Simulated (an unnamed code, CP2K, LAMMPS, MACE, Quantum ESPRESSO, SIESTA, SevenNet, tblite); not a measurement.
# Li+ PF6- in diethyl carbonate and 1,3-dioxolane at 300 K (100 atoms): one structure in several programs

How near do other programs and methods come to a plane-wave reference for Li+ PF6- in diethyl carbonate and 1,3-dioxolane at 300 K (100 atoms)? A plane-wave run serves as the reference.

Program: Quantum ESPRESSO 7.5. Level of theory: Kohn-Sham DFT, PBE, SSSP efficiency 1.3.0 pseudopotentials, plane waves. Results are calculated unless marked as measured.

## Step 1: The starting structure

The cell holds 100 atoms: 21 C, 13 O, 42 H, 3 P, 18 F and 3 Li. Its edges and angles: a = 10.579 Å, b = 10.579 Å, c = 10.579 Å, α = 90.0°, β = 90.0°, γ = 90.0°. 3 diethyl carbonate, 2 1,3-dioxolane, 3 Li+, 3 PF6- placed at random, at 1.34 g/cm³; overlaps pushed apart, then 10 ps at 550 K with stiff harmonic cages for PF6 and BF4 with UFF radii; Joung-Cheatham ions (J. Phys. Chem. B 112, 9020 (2008)); MMFF94 bonds, angles, torsions, charges and radii (Halgren, J. Comput. Chem. 17, 490 (1996)) in harmonic and 12-6 forms; charges of ions scaled by 0.8. Snapshot after 30 ps at 300 K and fixed volume.

## Step 2: The reference run

The input, pw.in:

```
&control
  calculation = 'scf'
  pseudo_dir = './pseudo'
  outdir = './tmp'
  disk_io = 'none'
  tprnfor = .true.
  tstress = .true.
/
&system
  ibrav = 0
  nat = 100
  ntyp = 6
  ecutwfc = 60
  ecutrho = 480
  nosym = .true.
  occupations = 'smearing'
  smearing = 'fd'
  degauss = 0.003675
/
&electrons
  conv_thr = 5.0e-07
  electron_maxstep = 100
  mixing_beta = 0.4
  mixing_mode = 'plain'
  diagonalization = 'david'
/
ATOMIC_SPECIES
C 12.011 C.upf
O 15.999 O.upf
H 1.008 H.upf
P 30.974 P.upf
F 18.998 F.upf
Li 6.940 Li.upf
CELL_PARAMETERS angstrom
10.57902 0.00000 0.00000
0.00000 10.57902 0.00000
0.00000 0.00000 10.57902
ATOMIC_POSITIONS crystal
C 0.10581 0.93968 0.11612
C 0.11143 0.03579 0.01272
O 0.19625 0.98735 0.91960
C 0.21722 0.07381 0.83156
O 0.16877 0.17966 0.82341
O 0.30568 0.03671 0.74298
C 0.31861 0.12813 0.64027
C 0.38990 0.24514 0.68470
H 0.04139 0.97140 0.19182
H 0.07044 0.85582 0.07456
H 0.20043 0.91166 0.14546
H 0.15320 0.12748 0.04356
[... 84 atom lines left out ...]
F 0.00023 0.22576 0.23507
Li 0.45762 0.87041 0.74658
Li 0.67424 0.13430 0.24939
Li 0.07172 0.32263 0.86448
K_POINTS gamma
```

The run is started by

```sh
$ OMP_NUM_THREADS=1 mpirun -np 4 pw.x -in pw.in > output.txt
```

Log:

```text
Program PWSCF
     gamma-point specific algorithms are used
     one sub-group per band group will be used
     scalapack distributed-memory algorithm (size of sub-group:  2*  2 procs)
     Parallelization info
     sticks:   dense  smooth     PW     G-vecs:    dense   smooth      PW
     Min        3815    1910    473               354892   125462   15665
     Max        3818    1912    476               354902   125465   15668
     Sum       15265    7645   1901              1419579   501855   62669
     bravais-lattice index     =            0
     lattice parameter (alat)  =      19.9915  a.u.
     unit-cell volume          =    7989.7449 (a.u.)^3
     number of atoms/cell      =          100
     number of atomic types    =            6
     number of electrons       =       354.00
[... lines left out ...]
     scf convergence threshold =      5.0E-07
[... lines left out ...]
     number of k points=     1  Fermi-Dirac smearing, width (Ry)=  0.0037
[... lines left out ...]
     total energy              =   -1939.35581444 Ry
[... lines left out ...]
     total energy              =   -1940.66982685 Ry
[... lines left out ...]
     total energy              =   -1940.67512564 Ry
[... lines left out ...]
     total energy              =   -1940.68876073 Ry
[... lines left out ...]
     total energy              =   -1940.68876219 Ry
[... lines left out ...]
   -45.4159 -45.0562 -44.3020 -26.8161 -26.6572 -26.5201 -24.9778 -24.9469
   -24.8656 -24.4793 -24.4411 -24.4200 -24.3107 -24.2619 -24.1258 -24.0480
   -23.8915 -23.7228 -23.6765 -23.4767 -23.4330 -23.4308 -23.3615 -23.2846
[...]
6.0633   6.1580   6.2219   6.3469   6.4542   6.5351   6.5758   6.6986
     6.7830   6.8786   6.9287   7.0226   7.1006   7.1991   7.3147   7.3314
     7.4163   7.4999   7.5636   7.5983
     the Fermi energy is     1.3465 ev
!    total energy              =   -1940.68876236 Ry
     estimated scf accuracy    <       0.00000013 Ry
     smearing contrib. (-TS)   =       0.00000000 Ry
     internal energy E=F+TS    =   -1940.68876236 Ry
     The total energy is F=E-TS. E is the sum of the following terms:
     one-electron contribution =   -1994.77622334 Ry
     hartree contribution      =    1124.30271363 Ry
     xc contribution           =    -418.00955806 Ry
     ewald contribution        =    -399.12085352 Ry
     one-center paw contrib.   =    -253.08484107 Ry
     convergence has been achieved in  10 iterations
     Forces acting on atoms (cartesian axes, Ry/au):
     atom    1 type  1   force =    -0.00534250    0.01795904    0.00053707
     atom    2 type  1   force =    -0.03430164    0.02592575    0.01761377
     atom    3 type  2   force =     0.04804507    0.00197995   -0.06170346
[...]
atom   99 type  6   force =     0.02180885   -0.00522084    0.00230910
     atom  100 type  6   force =    -0.00237127    0.00387578    0.01014319
     Total force =     0.659057     Total SCF correction =     0.000877
     Computing stress (Cartesian axis) and pressure
          total   stress  (Ry/bohr**3)                   (kbar)     P=       31.97
   0.00018245   0.00005378  -0.00005946           26.84        7.91       -8.75
   0.00005378   0.00035401   0.00001655            7.91       52.08        2.44
  -0.00005946   0.00001655   0.00011554           -8.75        2.44       17.00
     Message from routine punch:
     Nothing written, as per user request (disk_io='none')
```

Elapsed: 88 s, on 4 MPI ranks of Arm Neoverse V2, shared host; peak memory 3.1 GiB; 5.8 min of CPU time.

Banners, paths, timers and routine set-up lines are dropped from the logs unmarked, and long logs keep their key lines alone; longer cuts are marked.

Numbers from this run:

```
r.m.s. force component                           : 0.9783 eV/Å
longest force                                    : 3.314 eV/Å
pressure                                         : 3.197 GPa
gap (highest filled to lowest empty level) : 4.968 eV
```

## Step 3: The ladder

The programs:
- CP2K 2026.2: Gaussian basis with GTH pseudopotentials and a plane-wave density; labels give functional, basis (MOLOPT sets; SR short-range, UZH the newer set with its own potentials), grid cutoff/relative cutoff and solver (OT: orbital transformation; TRS4, TC2, SIGN: linear-scaling purification with its sparsity filter), or its built-in tight binding.
- MACE: machine-learned potential, published weights.
- Quantum ESPRESSO 7.5: plane waves; labels (QE) give functional, pseudopotential set and cutoffs of waves/density.
- SIESTA 5.4.2: numerical atomic orbitals, whose automatically made sets are far from complete, with PseudoDojo norm-conserving potentials that we converted to its format (checked against plane waves on the same files for H, C, O, Si, Ge and Ca alone); labels give functional, basis size, energy shift and mesh cutoff.
- SevenNet: machine-learned potential, published weights.
- tblite 0.8.0: extended tight binding, driven from Python.

All use the same cell and atoms; the electronic-structure runs use the same k-mesh, and an electronic temperature of 580 K (0.05 eV) where levels are smeared.

Differences are against the plane-wave reference, forces as r.m.s. over components; share is that over the reference's r.m.s. force, slope the least-squares factor from reference forces to these. Total energies of different programs have different zeros and aren't compared.

| run | Δ force, r.m.s. (meV/Å) | share (%) | slope | Δ pressure (GPa) | Δ gap (eV) | cores | CPU time | memory (GiB) |
| --- | --- | --- | --- | --- | --- | --- | --- | --- |
| reference | - | - | - | - | - | 4 | 5.8 min | 3.1 |
| CP2K BLYP, DZVP-MOLOPT-SR, 800/50 Ry, OT DIIS | 258 | 26.3 | 1.079 | 1.35 | 0.0755 | 2 | - | - |
| CP2K PBE+D3, DZVP-MOLOPT-SR, 800/50 Ry, OT DIIS | 102 | 10.4 | 1.039 | -0.138 | -0.0163 | 2 | - | - |
| CP2K PBE, DZVP-MOLOPT-SR, 280/50 Ry, OT DIIS (coarse) | 138 | 14.1 | 1.035 | 0.583 | -0.0143 | 2 | - | - |
| CP2K PBE, DZVP-MOLOPT-SR, 560/50 Ry, OT DIIS (coarse) | 112 | 11.5 | 1.036 | 0.436 | -0.0169 | 4 | - | - |
| CP2K PBE, DZVP-MOLOPT-SR, 800/30 Ry, OT DIIS (coarse) | 97.8 | 10.00 | 1.035 | 0.475 | -0.018 | 2 | - | - |
| CP2K PBE, DZVP-MOLOPT-SR, 800/50 Ry, OT DIIS | 97.9 | 10.0 | 1.035 | 0.427 | -0.0162 | 2 | - | - |
| MACE MP-0b3 medium potential | 195 | 19.9 | 0.935 | -0.457 | - | 1 | - | - |
| MACE MPA-0 medium potential | 183 | 18.7 | 0.929 | -0.037 | - | 1 | - | - |
| QE PBE, gbrv-1.5, 40/200 Ry | 73.7 | 7.54 | 1.005 | 0.103 | 0.0123 | 2 | 2.4 min | 1.0 |
| QE PBE, sssp-1.3.0-efficiency, 60/480 Ry, paro | 0.205 | 0.021 | 1.000 | 0.0024 | 1.0e-4 | 4 | 12 min | 3.1 |
| SIESTA PBE, DZP, shift 0.005 Ry, mesh 500 Ry | 628 | 64.2 | 1.236 | 4.54 | -0.265 | 2 | - | - |
| SIESTA PBE, DZP, shift 0.01 Ry, mesh 500 Ry | 548 | 56.0 | 1.208 | 3.51 | -0.219 | 2 | - | - |
| SIESTA PBE, SZP, shift 0.01 Ry, mesh 500 Ry (coarse) | 1230 | 126 | 1.407 | 5.33 | -0.307 | 2 | - | - |
| SevenNet 0 potential | 186 | 19.0 | 0.897 | -0.731 | - | 1 | - | - |
| tblite GFN1-xTB | 295 | 30.2 | 0.887 | -2.11 | - | 1 | - | - |

Rows marked coarse were listed beforehand as settings not expected to be converged; some can still land near the reference.

CPU time is summed over cores on a shared host, where runs went side by side, so it is rough. Memory under MPI is the largest rank's times the ranks.

Mean charges by element (e), by run and scheme:

| run | scheme | C | O | H | P | F | Li |
| --- | --- | --- | --- | --- | --- | --- | --- |
| CP2K BLYP, DZVP-MOLOPT-SR, 800/50 Ry, OT DIIS | Mulliken | +0.01 | -0.20 | +0.07 | +0.85 | -0.28 | +0.67 |
| CP2K BLYP, DZVP-MOLOPT-SR, 800/50 Ry, OT DIIS | Hirshfeld | +0.02 | -0.12 | +0.04 | +0.55 | -0.16 | +0.24 |
| CP2K PBE+D3, DZVP-MOLOPT-SR, 800/50 Ry, OT DIIS | Mulliken | -0.04 | -0.18 | +0.09 | +0.77 | -0.27 | +0.69 |
| CP2K PBE+D3, DZVP-MOLOPT-SR, 800/50 Ry, OT DIIS | Hirshfeld | +0.01 | -0.11 | +0.04 | +0.51 | -0.15 | +0.24 |
| CP2K PBE, DZVP-MOLOPT-SR, 560/50 Ry, OT DIIS | Mulliken | -0.04 | -0.18 | +0.09 | +0.77 | -0.27 | +0.69 |
| CP2K PBE, DZVP-MOLOPT-SR, 560/50 Ry, OT DIIS | Hirshfeld | +0.01 | -0.11 | +0.04 | +0.51 | -0.15 | +0.24 |
| CP2K PBE, DZVP-MOLOPT-SR, 800/50 Ry, OT DIIS | Mulliken | -0.04 | -0.18 | +0.09 | +0.77 | -0.27 | +0.69 |
| CP2K PBE, DZVP-MOLOPT-SR, 800/50 Ry, OT DIIS | Hirshfeld | +0.01 | -0.11 | +0.04 | +0.51 | -0.15 | +0.24 |
| SIESTA PBE, DZP, shift 0.005 Ry, mesh 500 Ry | Hirshfeld | +0.03 | -0.09 | +0.03 | +0.46 | -0.14 | +0.15 |
| SIESTA PBE, DZP, shift 0.01 Ry, mesh 500 Ry | Hirshfeld | +0.04 | -0.08 | +0.03 | +0.41 | -0.13 | +0.11 |
| tblite GFN1-xTB | Mulliken | +0.21 | -0.43 | +0.05 | +0.55 | -0.22 | +0.49 |

Within one program, basis, potentials and functional, energies share a zero. Each run against its twin at the usual cutoff or grid and solver:

| run | twin | Δ energy (meV/atom) | Δ force, r.m.s. (meV/Å) | CPU time over the twin's |
| --- | --- | --- | --- | --- |
| CP2K PBE, DZVP-MOLOPT-SR, 280/50 Ry, OT DIIS | DZVP-MOLOPT-SR, 800/50 Ry, OT DIIS | -5.85 | 116 | - |
| CP2K PBE, DZVP-MOLOPT-SR, 560/50 Ry, OT DIIS | DZVP-MOLOPT-SR, 800/50 Ry, OT DIIS | -0.196 | 70.1 | - |
| CP2K PBE, DZVP-MOLOPT-SR, 800/30 Ry, OT DIIS | DZVP-MOLOPT-SR, 800/50 Ry, OT DIIS | -0.552 | 5.61 | - |
| QE PBE, sssp-1.3.0-efficiency, 60/480 Ry, paro | sssp-1.3.0-efficiency, 60/480 Ry | 0 | 0.205 | 2.1 |

## Step 4: Summary of results

```
reference r.m.s. force component                       : 0.978 eV/Å
nearest in forces                                      : QE PBE, sssp-1.3.0-efficiency, 60/480 Ry, paro, 0.021 %
farthest in forces                                     : SIESTA PBE, SZP, shift 0.01 Ry, mesh 500 Ry (coarse), 126 %
```

In words: PBE on plane waves or a grid with other potentials, cutoffs or grids, coarse settings apart, differs from the reference by 7.5 % (QE PBE, gbrv-1.5, 40/200 Ry) of the r.m.s. force; potentials, valence shells or grid differ, and the table alone doesn't part them. With the reference's own potentials and cutoffs, another solver or threshold moves forces by 0.021 % (QE PBE, sssp-1.3.0-efficiency, 60/480 Ry, paro). The PBE runs in local orbitals, coarse settings apart, differ by 10 % (CP2K PBE, DZVP-MOLOPT-SR, 800/50 Ry, OT DIIS) to 64 % (SIESTA PBE, DZP, shift 0.005 Ry, mesh 500 Ry); basis, grid and potentials can all enter. Tight binding differs by 30 % (tblite GFN1-xTB); it is another model, with fitted parameters of its own, and the xTB methods hold dispersion. Machine-learned potentials differ by 19 % (MACE MPA-0 medium potential) to 20 % (MACE MP-0b3 medium potential); they were trained on other programs' data. Rows with another functional or a dispersion term differ by 10 % (CP2K PBE+D3, DZVP-MOLOPT-SR, 800/50 Ry, OT DIIS) to 26 % (CP2K BLYP, DZVP-MOLOPT-SR, 800/50 Ry, OT DIIS), which mixes the change of model with differences of basis and potentials. Runs with settings chosen to be coarse differ by 10.0 % (CP2K PBE, DZVP-MOLOPT-SR, 800/30 Ry, OT DIIS) to 126 % (SIESTA PBE, SZP, shift 0.01 Ry, mesh 500 Ry), their programs' other errors included. QE PBE, gbrv-1.5, 40/200 Ry comes at 7.5 % in 2.4 min against 5.8 min. At the same functional, gaps differ from the reference's 4.97 eV by between -0.31 and +0.01 eV. In pressure, SIESTA PBE, SZP, shift 0.01 Ry, mesh 500 Ry misses by +5.3 GPa, at the same functional. Charges hang on model, scheme and program or settings: among these rows the mean for Li runs from +0.11 to +0.69 e. In the reference: filled and empty levels are parted by 4.97 eV (on the run's k-points); a semilocal functional tends to put such gaps too low. In a disordered cell it changes from sample to sample and from frame to frame. Periodic xTB results under one method name differ between programs and library versions. The reference's pressure holds the uncorrected Pulay stress of its 60 Ry basis, so small pressure differences, and their order, may be the reference's own error. Machine-learned potentials mimic data converged in k, so the reference's own k-point error enters their differences. The network of contacts between molecules at the start is that of the classical potential that made the cell, and needn't be the one that DFT or experiment would give. The reference's stress is far from hydrostatic: its diagonal is 2.7, 5.2, 1.7 GPa, compression counted positive. The reference's PBE has no dispersion term, which matters for the binding between molecules or layers. The density was typed from a rule of thumb and may lie off the real one at this temperature. The electronic-structure runs sample only Γ, in a cell whose shortest periodic width is 11 Å.

[Also dropped from logs without a mark: logging warnings of Python, and SIESTA's first energy breakdown and zero terms.]

[Logs are printed without paths, hosts, clocks, repeated set-up lines and the standing remarks that a program may print on its own settings, such as how far it seeks lower states.]

[Hosts, paths, dates, database ids (printed as entryN), source tags and the programs' standing remarks are cut or masked in the printed files.]

[The MMFF94 radii named for the starting cell were scaled by 0.96; in molecules described by MMFF94, hydrogen bound to N, O or S took a small fixed 12-6 site in their place.]
